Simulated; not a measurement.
**BaFeO3: which magnetic order is lowest**

A self-consistent run ends on one state, which hangs on the start. Several orders of BaFeO3 are therefore started and their energies compared.

Program: an electronic-structure code. Level of theory: PBEsol with U = 4.5 eV on Fe d; plane-wave spin-polarised DFT, collinear, PAW, self-consistent single point; PAW set soft_1. Results are calculated unless marked as measured.

Most raw output is cut from this account.

The database entry behind the starting cell differs from later determinations by our own check (an axis about 1.3 % long against later determinations), so it need not match the best structure at ambient conditions.

## (1) The starting structure

The structure is cubic, space group Pm-3m (No. 221). Conventional cell: a = 4.020 Å, b = 4.020 Å, c = 4.020 Å, α = 90.00°, β = 90.00°, γ = 90.00°. Nearest to Ba lie 12 O at 2.84 Å. Nearest to Fe lie 6 O at 2.01 Å. O has 2 Fe at 2.01 Å and 4 Ba at 2.84 Å nearest. Farther neighbours and most contacts between anions are not listed.

## (2) Start 1: ferro +

A self-consistent run from these starting moments shows which magnetic state they lead to.

All moments start parallel, the simplest order.

Contents of input.yaml:

```yaml
crystal:
  lattice:
    - [4.02, 0.0, 0.0]
    - [0.0, 4.02, 0.0]
    - [0.0, 0.0, 4.02]
  atoms:
    - { symbol: Ba, position: [0.0, 0.0, 0.0] }
    - { symbol: Fe, position: [0.5, 0.5, 0.5], spin: 4.0 }
    - { symbol: O, position: [0.5, 0.5, 0.0] }
    - { symbol: O, position: [0.0, 0.5, 0.5] }
    - { symbol: O, position: [0.5, 0.0, 0.5] }
magnetization:
  spin_polarized: true
kpoints:
  mp_grid: { grid: [8, 8, 8] }
hamiltonian:
  xc: pbesol
  hubbard: { sites: [{ species: Fe, l: d, u_eff: 4.5 }] }
  pseudopotentials: { kind: paw, paw: { folder: soft_1 }, xc_functional: pbe }
scf:
  occupations: { method: fermi_dirac, width: 0.05 }
checkpoint:
  write: ground.run
  compress: false
  write_wavefunctions: false
  write_every: 100000
output:
  write_density: true
  write_potential: true
  elf: true
  volumetric_format: npy
```

The run is started by

```
dft run input.yaml --threads 4 --pin off --max-ram 8192MiB --backend cpu --events-out ev --progress --plain --runs-dir out
```

The job ended after 5.4 s (4 threads of Arm Neoverse V2, shared host; peak memory 0.47 GiB).

Site moment by atom:

| atom | site moment (μB) |
| --- | --- |
| Ba1 | 0.01 |
| Fe2 | 3.62 |
| O3 | 0.06 |
| O4 | 0.06 |
| O5 | 0.06 |

The run ends ferromagnetic, with moments up to 3.62 μB.

Spin density in the ac plane at fractional y = 0.500, with atoms of Fe and O within 0.2 Å of it.

Values in e/Å³, 14 rows by 14 columns, each cell a mean:
```
 0.0  0.0  0.0  0.0  0.0  0.0  0.0  0.0  0.1  0.0  0.0  0.0  0.0  0.0
 0.0  0.0  0.0  0.0  0.0  0.0 -0.1 -0.1  0.0  0.0  0.0  0.0  0.0  0.0
 0.0  0.0  0.0  0.0  0.0  0.0  0.0  0.0  0.0  0.0  0.0  0.0  0.0  0.0
 0.0  0.0  0.0  0.0  0.0  0.1  0.1  0.1  0.1  0.0  0.0  0.0  0.0  0.0
 0.1  0.0  0.0  0.0  0.1  0.3  0.9  1.1  0.6  0.2  0.0  0.0  0.0  0.0
 0.2  0.0  0.0  0.0  0.2  0.9  3.1  3.9  2.2  0.6  0.1  0.0  0.0  0.1
 0.1 -0.1 -0.1  0.0  0.3  1.6  5.7  7.4  3.9  1.1  0.1  0.0 -0.1  0.0
 0.2  0.0  0.0  0.0  0.2  1.3  4.4  5.7  3.1  0.9  0.1  0.0 -0.1  0.0
 0.1  0.0  0.0  0.0  0.1  0.4  1.3  1.6  0.9  0.3  0.1  0.0  0.0  0.0
 0.0  0.0  0.0  0.0  0.0  0.1  0.2  0.3  0.2  0.1  0.0  0.0  0.0  0.0
 0.0  0.0  0.0  0.0  0.0  0.0  0.0  0.0  0.0  0.0  0.0  0.0  0.0  0.0
 0.0  0.0  0.0  0.0  0.0  0.0  0.0 -0.1  0.0  0.0  0.0  0.0  0.0  0.0
 0.0  0.0  0.0  0.0  0.0  0.0  0.0 -0.1  0.0  0.0  0.0  0.0  0.0  0.0
 0.0  0.0  0.0  0.0  0.0  0.1  0.2  0.1  0.2  0.1  0.0  0.0  0.0  0.0
```
Columns run along a (4.0 Å), rows up along c (4.0 Å). Atoms in or near the plane, at fractional coordinates: Fe at (0.50, 0.50), O at (0.50, 0.00), O at (0.00, 0.50).

Valence density in the ac plane at fractional y = 0.500, with atoms of Fe and O within 0.2 Å of it. It is the smooth field of the valence electrons, not physical close to the nuclei.

Ten steps, logarithmic in the rise over the least value, from '0' (0 e/Å³) to '9' (28 e/Å³), each cell a mean:
```
00002466531000
00001345421000
00001122210000
11101122210011
43211355421123
65322588742245
76423699852256
65323689852246
44211366531134
22111133211112
00001122210000
00001234321000
00002456531000
00002467641000
```
Columns run along a (4.0 Å), rows up along c (4.0 Å). Atoms in or near the plane, at fractional coordinates: Fe at (0.50, 0.50), O at (0.50, 0.00), O at (0.00, 0.50).

ELF in the ac plane at fractional y = 0.500, with atoms of Fe and O within 0.2 Å of it. It is the smooth field of the valence electrons, not physical close to the nuclei.

Ten even steps from '0' (0.02) to '9' (0.89), each cell a mean:
```
00038976896200
00026888884100
32002455541012
76311112110146
98631234311489
78731367531588
46842499742586
67842489631587
99731244321489
87420122111268
43102344331023
10014788763000
00037976886200
00148964797300
```
Columns run along a (4.0 Å), rows up along c (4.0 Å). Atoms in or near the plane, at fractional coordinates: Fe at (0.50, 0.50), O at (0.50, 0.00), O at (0.00, 0.50).

## (3) Run 2 (antiferro q=(1/2,1/2,1/2) +−)

Wavevectors q are in fractions of the reciprocal vectors of the first cell as typed.

Opposed moments come next; the k mesh has the same density, so that energies compare.

The shells start from the occupation matrices of the lowest run so far, in the hope that the orders share one orbital state.

The cell is doubled to 10 atoms to hold this order.

Contents of input.yaml:

```yaml
crystal:
  lattice:
    - [8.04, 0.0, 0.0]
    - [4.02, 4.02, 0.0]
    - [4.02, 0.0, 4.02]
  atoms:
    - { symbol: Ba, position: [0.0, 0.0, 0.0] }
    - { symbol: Ba, position: [0.5, 0.0, 0.0] }
    - { symbol: Fe, position: [0.75, 0.5, 0.5], spin: 4.0 }
    - { symbol: Fe, position: [0.25, 0.5, 0.5], spin: -4.0 }
    - { symbol: O, position: [0.0, 0.5, 0.0] }
    - { symbol: O, position: [0.5, 0.5, 0.0] }
    - { symbol: O, position: [0.5, 0.5, 0.5] }
    - { symbol: O, position: [0.0, 0.5, 0.5] }
    - { symbol: O, position: [0.0, 0.0, 0.5] }
    - { symbol: O, position: [0.5, 0.0, 0.5] }
magnetization:
  spin_polarized: true
kpoints:
  mp_grid: { grid: [4, 8, 8] }
hamiltonian:
  xc: pbesol
  hubbard:
    occupation_matrices:
      a1_more:
        matrix:
          - [0.9177, 0.0, 0.0, 0.0, 0.0]
          - [0.0, 0.9976, 0.0, 0.0, 0.0]
          - [0.0, 0.0, 0.9976, 0.0, 0.0]
          - [0.0, 0.0, 0.0, 0.9177, 0.0]
          - [0.0, 0.0, 0.0, 0.0, 0.9976]
      a1_less:
        matrix:
          - [0.27, 0.0, 0.0, 0.0, 0.0]
          - [0.0, 0.1628, 0.0, 0.0, 0.0]
          - [0.0, 0.0, 0.1628, 0.0, 0.0]
          - [0.0, 0.0, 0.0, 0.27, 0.0]
          - [0.0, 0.0, 0.0, 0.0, 0.1628]
    sites:
      - { site: 2, l: d, u_eff: 4.5, starting_ns: [{ spin: up, occupation_matrix: a1_more }, { spin: down, occupation_matrix: a1_less }] }
      - { site: 3, l: d, u_eff: 4.5, starting_ns: [{ spin: up, occupation_matrix: a1_less }, { spin: down, occupation_matrix: a1_more }] }
  pseudopotentials: { kind: paw, paw: { folder: soft_1 }, xc_functional: pbe }
scf:
  occupations: { method: fermi_dirac, width: 0.05 }
  lower_state_search: "off"
checkpoint:
  write: ground.run
  compress: false
  write_wavefunctions: false
  write_every: 100000
```

The job ended after 4.1 s (4 threads; peak memory 0.68 GiB).

Site moment by atom:

| atom | site moment (μB) |
| --- | --- |
| Ba1 | 0.00 |
| Ba2 | 0.00 |
| Fe3 | 3.63 |
| Fe4 | -3.63 |
| O5 | 0.00 |
| O6 | 0.00 |
| O7 | 0.00 |
| O8 | 0.00 |
| O9 | 0.00 |
| O10 | 0.00 |

The run ends antiferromagnetic, with moments up to 3.63 μB, 36.8 meV an atom above the first run in free energy.

## (4) Start 3: antiferro q=(0,1/2,1/2) +−

To compare like with like, the orbital state of the lowest run so far is carried over.

The cell is doubled to 10 atoms to hold this order.

This run holds the same structure in another cell (a 8.040 → 4.020 Å, b 5.685 → 8.040 Å, α 60.0 → 45.0°, β 45.0 → 90.0°, γ 45.0 → 90.0°).

input.yaml, the sections that differ from step 3:

```yaml
crystal:
  lattice:
    - [4.02, 0.0, 0.0]
    - [0.0, 8.04, 0.0]
    - [0.0, 4.02, 4.02]
  atoms:
    - { symbol: Ba, position: [0.0, 0.0, 0.0] }
    - { symbol: Ba, position: [0.0, 0.5, 0.0] }
    - { symbol: Fe, position: [0.5, 0.0, 0.5], spin: 4.0 }
    - { symbol: Fe, position: [0.5, 0.5, 0.5], spin: -4.0 }
    - { symbol: O, position: [0.5, 0.25, 0.0] }
    - { symbol: O, position: [0.5, 0.75, 0.0] }
    - { symbol: O, position: [0.0, 0.0, 0.5] }
    - { symbol: O, position: [0.0, 0.5, 0.5] }
    - { symbol: O, position: [0.5, 0.75, 0.5] }
    - { symbol: O, position: [0.5, 0.25, 0.5] }
kpoints:
  mp_grid: { grid: [8, 4, 8] }
# magnetization, hamiltonian, scf, checkpoint: as in step 3
```

The job ended after 9.4 s (4 threads; peak memory 0.87 GiB).

Site moment by atom:

| atom | site moment (μB) |
| --- | --- |
| Ba1 | 0.00 |
| Ba2 | 0.00 |
| Fe3 | 3.60 |
| Fe4 | -3.60 |
| O5 | 0.00 |
| O6 | 0.00 |
| O7 | 0.08 |
| O8 | -0.08 |
| O9 | 0.00 |
| O10 | 0.00 |

The run ends antiferromagnetic, with moments up to 3.60 μB, 22.1 meV an atom above the first run in free energy.

## (5) Order 4, typed as antiferro q=(0,0,1/2) +−

To compare like with like, the orbital state of the lowest run so far is carried over.

The cell is doubled to 10 atoms to hold this order.

This run holds the same structure in another cell (b 8.040 → 4.020 Å, c 5.685 → 8.040 Å, α 45.0 → 90.0°).

input.yaml, the sections that differ from step 4:

```yaml
crystal:
  lattice:
    - [4.02, 0.0, 0.0]
    - [0.0, 4.02, 0.0]
    - [0.0, 0.0, 8.04]
  atoms:
    - { symbol: Ba, position: [0.0, 0.0, 0.0] }
    - { symbol: Ba, position: [0.0, 0.0, 0.5] }
    - { symbol: Fe, position: [0.5, 0.5, 0.25], spin: 4.0 }
    - { symbol: Fe, position: [0.5, 0.5, 0.75], spin: -4.0 }
    - { symbol: O, position: [0.5, 0.5, 0.0] }
    - { symbol: O, position: [0.5, 0.5, 0.5] }
    - { symbol: O, position: [0.0, 0.5, 0.25] }
    - { symbol: O, position: [0.0, 0.5, 0.75] }
    - { symbol: O, position: [0.5, 0.0, 0.25] }
    - { symbol: O, position: [0.5, 0.0, 0.75] }
kpoints:
  mp_grid: { grid: [8, 8, 4] }
# magnetization, hamiltonian, scf, checkpoint: as in step 4
```

It took 10 s on 4 threads; peak memory 0.86 GiB.

The run ends antiferromagnetic, with moments up to 3.60 μB, 12.4 meV an atom above the first run in free energy.

## (6) Energies of the orders

Lowest of the starts tried; no proof of the ground state. Ranking, by row:

| typed order | final state | order kept | energy over the lowest (meV an atom) | energy (meV a magnetic atom) | largest moment (μB) | net moment (μB a cell) | atoms |
| --- | --- | --- | --- | --- | --- | --- | --- |
| ferro + | ferromagnetic | yes | 0 | 0 | 3.621 | 4.172 | 5 |
| antiferro q=(0,0,1/2) +- | antiferromagnetic | yes | 12.35 | 61.76 | 3.6 | 0 | 10 |
| antiferro q=(0,1/2,1/2) +- | antiferromagnetic | yes | 22.09 | 110.4 | 3.601 | 0 | 10 |
| antiferro q=(1/2,1/2,1/2) +- | antiferromagnetic | yes | 36.76 | 183.8 | 3.63 | 0 | 10 |

## (7) Do the couplings give these energies?

Couplings from a run on the lowest state (constrained moments), the nearest shells, then any above a tenth of the largest J:

| pair | distance (Å) | mean J (meV) | range within the shell (meV) |
| --- | --- | --- | --- |
| Fe–Fe | 4.02 | 16.7 | 0 |
| Fe–Fe | 5.69 | -0.778 | 0 |
| Fe–Fe | 6.96 | 0.0513 | 0 |
| Fe–Fe | 8.04 | 1.57 | 0 |
| Fe–Fe | 8.99 | -0.0761 | 0 |

With E = −Σ J e·e over ordered pairs, summed pair by pair out to 9.85 Å, the orders cost (meV a magnetic atom):

| typed order | self-consistent | from the couplings |
| --- | --- | --- |
| ferro + | 0.0 | 0.0 |
| antiferro q=(0,0,1/2) +- | 61.8 | 54.5 |
| antiferro q=(0,1/2,1/2) +- | 110.4 | 119.3 |
| antiferro q=(1/2,1/2,1/2) +- | 183.8 | 197.4 |

## (8) Summary of results

| Quantity | Value |
| --- | --- |
| lowest state found | ferromagnetic (typed ferro +) |
| largest site moment in that state | 3.62 μB |
| net moment a cell in that state | 4.17 μB |
| next state | antiferromagnetic, 61.8 meV a magnetic atom higher |

**Reading.** Of the runs that finished, the ferromagnetic state from the start «ferro +» lies lowest, with moments up to 3.62 μB, 62 meV a magnetic atom below the next, an antiferromagnetic state. The moments on Fe change by no more than 1 % between the orders, so they keep their size. The couplings rank the orders as the self-consistent runs do; the largest miss is 13.6 meV, on an order at 184 meV.

Caveats: Only free energies at a smearing of 0.05 eV are compared; with states at the Fermi level the differences shift at zero width. Only 4 distinct collinear end states were compared; further patterns, canted and longer-period orders are not in the ranking. The cell is a database entry; whether it is the phase that this substance takes at low temperature was not checked, so the results belong to this structure alone. This state has no gap, for one spin at least. Whether the real crystal is a metal was not checked: correlation or a distortion that this level or cell lacks can open a gap in such compounds, and a U can create order in a metal.

[Logs and program files are shortened in this print: banners, set-up blocks, solver, clock and traceback lines can be left out without a mark of their own.]

[Logs are printed without paths, hosts, clocks, repeated set-up lines and the standing remarks that a program may print on its own settings, such as how far it seeks lower states.]

[Hosts, paths, dates, database ids (printed as entryN), source tags and the programs' standing remarks are cut or masked in the printed files.]

[Where a cell is said to come from a database of computed structures, the database is the Materials Project.]
